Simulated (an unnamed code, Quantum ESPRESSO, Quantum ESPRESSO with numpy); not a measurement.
# BN: band edges in two programs, part 2 of 3

How far can the band-edge numbers of BN be trusted? Compute them twice, with different programs.

Quantum ESPRESSO 7.5 and the unnamed code; DFT LDA, scalar-relativistic, plane waves, GBRV ultrasoft pseudopotentials (the session's first sound run).

So far. Step 2 (Ground state, Quantum ESPRESSO): At this level the gap is 3.33 eV on the k-mesh of the self-consistent run, which can miss the band edges.

**4. Effective masses, Quantum ESPRESSO**

The curvature is taken from levels at small steps around each extremum, in 13 directions and at two step lengths.

File bands.in:

```
&control
  verbosity = 'high'
   calculation = 'bands'
   prefix = 'x'
   outdir = './tmp'
   pseudo_dir = './pseudo'
/
&system
  nbnd = 12
   ibrav = 0
   nat = 2
   ntyp = 2
   ecutwfc = 45.0
   ecutrho = 270.0
   occupations = 'fixed'
/
&electrons
  diago_full_acc = .true.
  diago_thr_init = 1.0d-9
   conv_thr = 1.0d-12
   mixing_beta = 0.7
   electron_maxstep = 100
/
ATOMIC_SPECIES
 B      10.8100  B.upf
 N      14.0070  N.upf
CELL_PARAMETERS angstrom
     0.000000000    3.257937798    2.155669083
     1.246631953    0.000000000    2.155669083
     1.246631953    3.257937798    0.000000000
ATOMIC_POSITIONS crystal
 B      0.000133308   0.000133308   0.999866692
 N      0.666566692   0.666566692   0.333433308
K_POINTS crystal
 159
   0.000000000 -0.500000000 -0.500000000 1
   0.000000000 -0.492063694 -0.492063694 1
   0.020740676 -0.500000000 -0.479259324 1
   0.013723416 -0.486276584 -0.500000000 1
   0.014665873 -0.494388185 -0.479722312 1
  -0.014665873 -0.494388185 -0.509054057 1
   0.009703920 -0.484684264 -0.494388185 1
  -0.009703920 -0.504092105 -0.494388185 1
      [... 151 more points cut here ...]
```

Run with:

```
$ OMP_NUM_THREADS=1 mpirun -n 4 pw.x -nk 4 -in bands.in > bands.out
```

Numbers of over 12 decimals in the logs are rounded to 6 here.

The log of the run:

```text
[banner, memory and clock lines left out]
Program PWSCF v.7.5

     Atomic positions and unit cell read from directory:
     ./tmp/x.save/

     Message from routine setup:
     using ibrav=0 with symmetry is DISCOURAGED, use correct ibrav instead

     G-vector sticks info

     bravais-lattice index     =            0
     lattice parameter (alat)  =       7.3823  a.u.
     unit-cell volume          =     118.1652 (a.u.)^3
     number of atoms/cell      =            2
     number of atomic types    =            2
     number of electrons       =         8.00
     number of Kohn-Sham states=           12
     kinetic-energy cutoff     =      45.0000  Ry
     charge density cutoff     =     270.0000  Ry
     Exchange-correlation= SLA  PZ   NOGX NOGC
                           (   1   1   0   0   0   0   0)

     celldm(1)=   7.382294  celldm(2)=   0.000000  celldm(3)=   0.000000
     celldm(4)=   0.000000  celldm(5)=   0.000000  celldm(6)=   0.000000

     crystal axes: (cart. coord. in units of alat)
               a(1) = (   0.000000   0.833970   0.551810 )
               a(2) = (   0.319114   0.000000   0.551810 )
               a(3) = (   0.319114   0.833970   0.000000 )

     reciprocal axes: (cart. coord. in units 2 pi/alat)
               b(1) = ( -1.566838  0.599542  0.906109 )
               b(2) = (  1.566838 -0.599542  0.906109 )
               b(3) = (  1.566838  0.599542 -0.906109 )

     PseudoPot. # 1 for B  read from file:
     ./pseudo/B.upf
     Pseudo is Ultrasoft + core correction, Zval =  3.0
     Using radial grid of  781 points,  4 beta functions with:
                l(1) =   0
                l(2) =   0
                l(3) =   1
                l(4) =   1
     Q(r) pseudized with  8 coefficients,  rinner =    1.100   1.100   1.100

     PseudoPot. # 2 for N  read from file:
     ./pseudo/N.upf
     Pseudo is Ultrasoft + core correction, Zval =  5.0
     Using radial grid of  729 points,  4 beta functions with:
                l(1) =   0
                l(2) =   0
                l(3) =   1
                l(4) =   1
     Q(r) pseudized with  8 coefficients,  rinner =    0.900   0.900   0.900

     atomic species   valence    mass     pseudopotential
     B                 3.00    10.81000     B ( 1.00)
     N                 5.00    14.00700     N ( 1.00)

      4 Sym. Ops. (no inversion) found

   Cartesian axes

     site n.     atom                  positions (alat units)
         1        B      tau(   1) = (   0.3191140   0.8339698   0.0001471  )
         2        N      tau(   2) = (   0.3191140   0.8339698   0.7356364  )

   Crystallographic axes

     site n.     atom                  positions (cryst. coord.)
         1        B      tau(   1) = (  0.0001333  0.0001333  0.9998667  )
         2        N      tau(   2) = (  0.6665667  0.6665667  0.3334333  )

     number of k points=   159
                       cart. coord. in units 2pi/alat
        k(    1) = (  -1.5668384   0.0000000   0.0000000), wk =   0.0125786
        k(    2) = (  -1.5419686  -0.0000000  -0.0000000), wk =   0.0125786
        k(    3) = (  -1.5668384   0.0248698  -0.0000000), wk =   0.0125786
        k(    4) = (  -1.5668384   0.0000000   0.0248698), wk =   0.0125786
        k(    5) = (  -1.5492528   0.0175856   0.0000000), wk =   0.0125786
        k(    6) = (  -1.5492528  -0.0175856  -0.0000000), wk =   0.0125786
        [...]

                       cryst. coord.
        k(    1) = (   0.0000000  -0.5000000  -0.5000000), wk =   0.0125786
        k(    2) = (  -0.0000000  -0.4920637  -0.4920637), wk =   0.0125786
        k(    3) = (   0.0207407  -0.5000000  -0.4792593), wk =   0.0125786
        k(    4) = (   0.0137234  -0.4862766  -0.5000000), wk =   0.0125786
        k(    5) = (   0.0146659  -0.4943882  -0.4797223), wk =   0.0125786
        k(    6) = (  -0.0146659  -0.4943882  -0.5090541), wk =   0.0125786
        [...]

     Dense  grid:     8877 G-vectors     FFT dimensions: (  40,  25,  36)

     Smooth grid:     4793 G-vectors     FFT dimensions: (  32,  24,  30)

     The potential is recalculated from file :
     ./tmp/x.save/charge-density

     Starting wfcs are    8 randomized atomic wfcs +    4 random wfcs

     Band Structure Calculation
     Davidson diagonalization with overlap

     Computing kpt #:     1  of    40 on this pool

     Computing kpt #:     2  of    40 on this pool

     Computing kpt #:     3  of    40 on this pool

     Computing kpt #:     4  of    40 on this pool

     Computing kpt #:     5  of    40 on this pool

     Computing kpt #:     6  of    40 on this pool

     Computing kpt #:     7  of    40 on this pool

     Computing kpt #:     8  of    40 on this pool

     Computing kpt #:     9  of    40 on this pool

     Computing kpt #:    10  of    40 on this pool

     Computing kpt #:    11  of    40 on this pool

     Computing kpt #:    12  of    40 on this pool

     Computing kpt #:    13  of    40 on this pool

     Computing kpt #:    14  of    40 on this pool

     Computing kpt #:    15  of    40 on this pool

     Computing kpt #:    16  of    40 on this pool

[...]
Computing kpt #:    33  of    40 on this pool

     Computing kpt #:    34  of    40 on this pool

     Computing kpt #:    35  of    40 on this pool

     Computing kpt #:    36  of    40 on this pool

     Computing kpt #:    37  of    40 on this pool

     Computing kpt #:    38  of    40 on this pool

     Computing kpt #:    39  of    40 on this pool

     Computing kpt #:    40  of    40 on this pool

     ethr =  1.00E-09,  avg # of iterations = 26.3

     End of band structure calculation

          k =-1.5668 0.0000 0.0000 (   614 PWs)   bands (ev):

    -9.5045  -3.9822   0.5385   3.1179   8.2569  14.8177  19.5874  24.0445
    25.5570  26.5079  30.8250  31.2823

          k =-1.5420-0.0000-0.0000 (   614 PWs)   bands (ev):

    -9.5021  -3.9796   0.5238   3.1221   8.2596  14.8393  19.5739  24.0335
    25.5498  26.4982  30.8301  31.2919

          k =-1.5668 0.0249-0.0000 (   614 PWs)   bands (ev):

    -9.5054  -3.9837   0.5389   3.1233   8.2652  14.8183  19.5787  23.9717
    25.6054  26.5079  30.8189  31.1846

          k =-1.5668 0.0000 0.0249 (   614 PWs)   bands (ev):

    -9.5158  -3.9649   0.5425   3.0954   8.2858  14.8197  19.5863  24.0304
    25.5598  26.4804  30.8174  31.2882

     [... levels at further points cut ...]
          k = 0.9836 0.0490-0.0261 (   600 PWs)   bands (ev):

    -9.0415  -3.3361  -2.0909   4.6120   9.0746  16.6523  17.6791  21.3461
    22.8499  25.9885  26.5607  32.5383

     XML data file, pseudopotentials, collected wavefunctions
```

This step gave:

```
gap                             : 3.221 eV
least direct gap at the extrema : 4.998 eV
```

Principal masses from central differences at 0.008 and 0.03 1/Å; none where several bands meet, where no mass tensor could be fitted or where the gap at the point is too small for a parabola; 0.04 and 0.08 1/Å away from Γ, extrapolated to zero step, since the plane-wave count jumps with k; further search points (duplicates, points on the flank of a listed extremum, points without a mass tensor) are left out. Band extrema:

```csv
band,point,k1,k2,k3,valleys in the zone,degeneracy,E - E_VBM (eV),direct gap there (eV),m1 (m_e),m2 (m_e),m3 (m_e),DOS mass of one valley (m_e),conductivity mass (m_e),non-parabolicity (1/eV)
conduction,T,0,-0.5,-0.5,1,1,3.221,5.139,0.21,0.739,2.28,0.708,0.458,-
valence,"(0.5,0.37,-0.13)",0.4994,0.3657,-0.1349,2,1,0,4.998,0.649,0.786,1.83,0.977,0.893,-
```

Cartesian directions of the cell. Directional masses, by row:

```csv
band,point,branch from the edge,offset from the edge (eV),m along 100 (m_e),m along 010 (m_e),m along 001 (m_e),m along 110 (m_e),m along 101 (m_e),m along 011 (m_e),m along 111 (m_e)
conduction,T,1,0,2.28,0.739,0.21,1.12,0.385,0.327,0.458
valence,"(0.5,0.37,-0.13)",1,0,0.786,1.83,0.649,1.1,0.711,0.958,0.894
```

The refined gap is 3.221 eV, 104 meV under the value on the ground-state mesh, which misses an extremum.

**5. Transport from the interpolated bands, Quantum ESPRESSO**

Boltzmann transport with one relaxation time: doping only moves the chemical potential, and τ drops out of the Seebeck and Hall coefficients.

This step: DFT LDA, scalar-relativistic, plane waves, GBRV ultrasoft pseudopotentials (Quantum ESPRESSO with numpy post-processing).

Numbers from this step:

- hole density-of-states mass at 300 K: 1.36 m_e, all valleys
- electron density-of-states mass at 300 K: 0.698 m_e, all valleys; rough where light
- gap used: 3.221 eV

Mean of the diagonal. Seebeck coefficient against n-type doping:

```csv
n-type doping (cm^-3),300 K (μV/K),600 K (μV/K),900 K (μV/K)
1.0e17,-,-737,-791
1.0e18,-,-538,-593
3.0e18,-,-444,-498
1.0e19,-,-342,-396
3.0e19,-,-251,-303
1.0e20,-,-159,-206
3.0e20,-48.5,-92.2,-129
1.0e21,-21.7,-43.8,-68.7
```

Mean of the diagonal. The Seebeck coefficient by p-type doping:

```csv
p-type doping (cm^-3),300 K (μV/K),600 K (μV/K),900 K (μV/K)
1.0e17,761,858,920
1.0e18,563,659,721
3.0e18,469,565,627
1.0e19,366,461,523
3.0e19,274,368,429
1.0e20,180,268,328
3.0e20,108,184,240
1.0e21,55.9,110,156
```

Settings: bands on 12×12×12 points, 1687 star functions (5 a point), sums on 77×77×77; no shift of the gap.

**6. Deformation potentials, Quantum ESPRESSO**

Levels of different cells share no zero. Differences between bands need none; single edges are taken against the potential at the nuclei.

Numbers from this step:

| Property | Result |
| --- | --- |
| modulus for uniform scaling (Voigt) | 255.6 GPa |
| conduction volume potential | 3.586 eV, from the electrostatic potential at the nuclei |
| valence volume potential | 3.474 eV, from the electrostatic potential at the nuclei |
| longitudinal constants | 912.4, 30.4, 918.4 GPa, along x, y and z of the run's Cartesian frame, ions relaxed |
| effective acoustic potentials | 5.93, 5.09 eV, electrons and holes, as the scattering model takes them: the volume part, with a shear part where a uniaxial potential or b and d were obtained; below cubic symmetry the r.m.s. over the strain directions that were run, each counted once |
| bulk modulus | 28.8 GPa |
| volume deformation potential of the gap | 0.111 eV, dE_gap/dlnV |

Central differences at +-0.01; hydro per unit volume strain; mean over a degenerate set; potential at the nuclei: smooth potential under a Gaussian of 0.2 Å, mean over atoms; neither reference gives absolute potentials. Deformation, by row:

```csv
strain,band,point,kx (Å⁻¹),ky (Å⁻¹),kz (Å⁻¹),"dE/d(strain), from the electrostatic potential at the nuclei (eV)",the same from the deepest semicore band (eV),lowest branch less the mean (eV),highest branch less the mean (eV)
hydro,conduction,T,0,-0.964,-1.457,3.586,-,-,-
hydro,valence,"(0.5,0.37,-0.13)",-0.677,0.001,1.457,3.474,-,-,-
xx,conduction,T,0,-0.964,-1.457,8.933,-,-,-
xx,valence,"(0.5,0.37,-0.13)",-0.677,0.001,1.457,6.674,-,-,-
yy,conduction,T,0,-0.964,-1.457,4.392,-,-,-
yy,valence,"(0.5,0.37,-0.13)",-0.677,0.001,1.457,-1.75,-,-,-
zz,conduction,T,0,-0.964,-1.457,-2.551,-,-,-
zz,valence,"(0.5,0.37,-0.13)",-0.677,0.001,1.457,5.494,-,-,-
```

One per cent more volume, by uniform scaling, moves the gap of 3.22 eV by +1 meV.

**7. Bands over the whole zone, the unnamed code**

This step: DFT LDA, scalar-relativistic, plane waves, PAW; PAW set soft_1 (unnamed code).

File input.yaml:

```yaml
crystal:
  lattice:
    - [0.0, 3.257937798, 2.155669083]
    - [1.246631953, 0.0, 2.155669083]
    - [1.246631953, 3.257937798, 0.0]
  atoms:
    - { symbol: B, position: [0.000133308, 0.000133308, 0.999866692] }
    - { symbol: "N", position: [0.666566692, 0.666566692, 0.333433308] }
kpoints:
  mp_grid: { grid: [10, 10, 10] }
  band_path:
    path:
      - [[0.0, 0.0, 0.0], [0.5, 0.0, 0.5], [1.0, 0.5, 0.5], [0.5, 0.5, 0.0], [0.0, 0.0, 0.0], [0.0, 0.37021307, 0.37021307]]
      - [[1.0, 0.62978693, 0.62978693], [1.0, 0.5, 0.5]]
      - [[0.5, 0.0, 0.5], [0.5, 0.29700466, 0.79700466]]
      - [[0.5, 0.70299534, 0.20299534], [0.5, 0.5, 0.0]]
    npoints: 8
hamiltonian:
  xc: lda
  pseudopotentials: { kind: paw, paw: { folder: soft_1 }, xc_functional: pbe }
scf:
  occupations: { method: gaussian, width: 0.01 }
  n_extra_bands: 8
output:
  eigenvalues: true
  boltztrap: { nscf_kmesh: [12, 12, 12] }
checkpoint:
  read: start.run
  write: ck
  compress: false
  write_wavefunctions: false
  write_every: 100000
```

Run with:

```
$ dft run input.yaml --threads 4 --pin off --max-ram 9216MiB --backend cpu --events-out ev --progress --plain --runs-dir out
```

The log of the run:

```text
scf.n_extra_bands = 8 over 4 filled bands (N_el = 8.0): the run solves 12 bands
Engine: dft, x86_64-unknown-linux-gnu
Pseudopotentials: kind: paw
Pseudopotential: B, paw, valence charge 3, recommended cutoff 420 eV (normal), soft_1/B.paw
Pseudopotential: N, paw, valence charge 5, recommended cutoff 420 eV (normal), soft_1/N.paw
Functional definition: SPW92
  exchange = slater_x
  correlation = pw_c
[...]
Σ components = -526.348082   (vs F -526.348082, Δ=0.00e0)
--- Band table (eV; the first three rows and the last of 171) ---
  k-point 0: bands = [-12.9585, 0.6502, 3.4495, 3.4527, 9.8053, 16.3612, 16.4822, 17.9365, ... 4 higher]
  k-point 1: bands = [-12.7524, 0.8158, 2.6692, 3.0794, 10.2752, 16.3435, 17.1931, 17.2620, ... 4 higher]
  k-point 2: bands = [-12.1518, 0.7832, 1.3509, 2.2468, 11.4407, 15.3750, 16.1901, 19.4659, ... 4 higher]
  k-point 170: bands = [-9.7071, -4.3057, 0.6113, 4.5595, 10.9192, 14.3505, 16.9755, 18.8499, ... 4 higher]
[key lines of the parts left out:]
SCF converged after 6 iterations
Free energy (F): -526.348082 eV
Fermi energy:    6.594222 eV
```

The job ended after 1.5 s (4 threads; peak memory 0.44 GiB; 5.3 s of CPU time).

Numbers from this step:

```yaml
free_energy: -526.3481 eV
energy_per_atom: -263.1740 eV
volume_per_atom: 8.755 Å³/atom
gap_on_the_ground_state_mesh: 3.332 eV
direct_gap_on_the_ground_state_mesh: 4.546 eV
```

Electronic bands along the path, in eV, zero at the Fermi level of the run; v1 is the highest filled band, c1 the lowest empty one:

```csv
point,v2,v1,c1,c2
Γ,-3.15,-3.14,3.21,9.77
halfway,-3.17,-3.14,5.73,9.79
Y,-3.19,-3.13,8.40,9.70
halfway,-6.65,-4.85,6.39,8.83
T,-6.06,-3.48,1.67,8.22
halfway,-6.02,-2.80,2.75,8.19
Z,-5.98,-2.04,4.33,7.76
halfway,-4.79,-4.48,5.05,8.19
Γ,-3.15,-3.14,3.21,9.77
halfway,-6.16,-3.69,5.80,6.25
Σ0,-8.50,-2.50,2.16,10.62
jump to U0,-8.50,-2.50,2.16,10.62
halfway,-6.93,-3.20,1.83,9.51
T,-6.06,-3.48,1.67,8.22
jump to Y,-3.19,-3.13,8.40,9.70
halfway,-6.55,-5.36,6.98,10.15
C0,-8.68,-2.36,3.37,11.16
jump to A0,-8.68,-2.36,3.37,11.16
halfway,-7.76,-1.66,3.81,9.85
Z,-5.98,-2.04,4.33,7.76
```

The electronic bands as a text plot (rows in eV, shown from -8.9 to 6.2 only; labels by their first letter):

```
    5.9 |  +                  ++         +             ++
    5.3 |          +            +       +
    4.7 |                    +                           +
    4.0 | +               +++    ++   ++  ++              +   +++
    3.4 |+          +              +++                     +++
    2.8 |                +                  +
    2.1 |            +  +                    ++++
    1.5 |             ++                         ++
    0.9 |
    0.2 |
   -0.4 |
   -1.0 |
   -1.7 |                                                   ****
   -2.3 |                 ****              ***            *    *
   -2.9 |******         **    *     *     **   **
   -3.6 |      **     **       *  ** *   *       ****     *
   -4.2 |       **   *          ***   **            **
   -4.8 |         * *           **    ***                *
   -5.5 |        * **         **                     ****
   -6.1 |            *********           *        *    **       *
   -6.7 |         *                              *    *        *
   -7.4 |                                 **    *        *    *
   -8.0 |                                   *  *          *
   -8.6 |                                    **            ***
         Γ    Y       T     Z       Γ         Σ|UT|Y      C|A   Z
```

The path shows an indirect gap of 3.23 eV (valence top between A0 and Z, conduction bottom at T). The least direct gap is 4.41 eV.

**8. Effective masses, the unnamed code**

input.yaml, the sections that differ from step 7:

```yaml
kpoints:
  mp_grid: { grid: [10, 10, 10] }
output:
  eigenvalues: true
  eigenstates:
    kpoints:
      - [0.0, -0.5, -0.5]
      - [0.0, -0.498412739, -0.498412739]
      - [0.004148135, -0.5, -0.495851865]
      - [0.002744683, -0.497255317, -0.5]
      - [0.002933175, -0.498877637, -0.495944462]
      - [-0.002933175, -0.498877637, -0.501810811]
      - [0.001940784, -0.496936853, -0.498877637]
      - [-0.001940784, -0.500818421, -0.498877637]
      [... 151 more points cut here ...]
# crystal, hamiltonian, scf, checkpoint: as in step 7
```

The log of the run:

```text
[...]
Crystal: 2 atoms, lattice volume = 17.510 Å³
Basis set: ecut = 420 eV, 337 PW (Γ)
Bands: 12, of which v1, the nominal top of the filled ones, is band 4 counted from 1 (3 counted from 0)
Symmetry: 4 space group operations
[...]
k-points: 171 of 1000 (time reversal used)
[...]
Fermi energy:    6.594222 eV
[...]
--- Band table (eV; the first three rows and the last of 171) ---
  k-point 0: bands = [-12.9585, 0.6502, 3.4495, 3.4527, 9.8053, 16.3612, 16.4822, 17.9365, ... 4 higher]
  k-point 1: bands = [-12.7524, 0.8158, 2.6692, 3.0794, 10.2752, 16.3435, 17.1931, 17.2620, ... 4 higher]
  k-point 2: bands = [-12.1518, 0.7832, 1.3509, 2.2468, 11.4407, 15.3750, 16.1901, 19.4659, ... 4 higher]
  k-point 170: bands = [-9.7071, -4.3057, 0.6113, 4.5595, 10.9192, 14.3505, 16.9755, 18.8499, ... 4 higher]
[key lines of the parts left out:]
SCF converged after 6 iterations
Free energy (F): -526.348082 eV
```

The job ended after 1.1 s (4 threads; peak memory 0.44 GiB).

Numbers from this step:

```yaml
gap: 3.228 eV
least_direct_gap_at_the_extrema: 4.990 eV
```

Principal masses from central differences at 0.008 and 0.03 1/Å; none where several bands meet, where no mass tensor could be fitted or where the gap at the point is too small for a parabola; further search points (duplicates, points on the flank of a listed extremum, points without a mass tensor) are left out. Band extrema:

```csv
band,point,k1,k2,k3,valleys in the zone,degeneracy,E - E_VBM (eV),direct gap there (eV),m1 (m_e),m2 (m_e),m3 (m_e),DOS mass of one valley (m_e),conductivity mass (m_e),non-parabolicity (1/eV)
conduction,T,0,-0.5,-0.5,1,1,3.228,5.142,0.211,0.742,2.31,0.712,0.46,-
valence,"(-0.5,-0.63,-0.14)",0.4994,0.3656,-0.135,2,1,0,4.99,0.656,0.79,1.85,0.987,0.901,-
```

Cartesian directions of the cell. Directional masses, by row:

```csv
band,point,branch from the edge,offset from the edge (eV),m along 100 (m_e),m along 010 (m_e),m along 001 (m_e),m along 110 (m_e),m along 101 (m_e),m along 011 (m_e),m along 111 (m_e)
conduction,T,1,0,2.31,0.742,0.211,1.12,0.386,0.328,0.46
valence,"(-0.5,-0.63,-0.14)",1,0,0.788,1.85,0.657,1.12,0.717,0.968,0.902
```

The refined gap is 3.228 eV, 105 meV under the value on the ground-state mesh, which misses an extremum.

[end of part 2 of 3]

[Launcher and loader lines and one remark on files are left out of these logs.]

[Logs are printed without paths, hosts, clocks, repeated set-up lines and the standing remarks that a program may print on its own settings, such as how far it seeks lower states.]

[Hosts, paths, dates, database ids (printed as entryN), source tags and the programs' standing remarks are cut or masked in the printed files.]
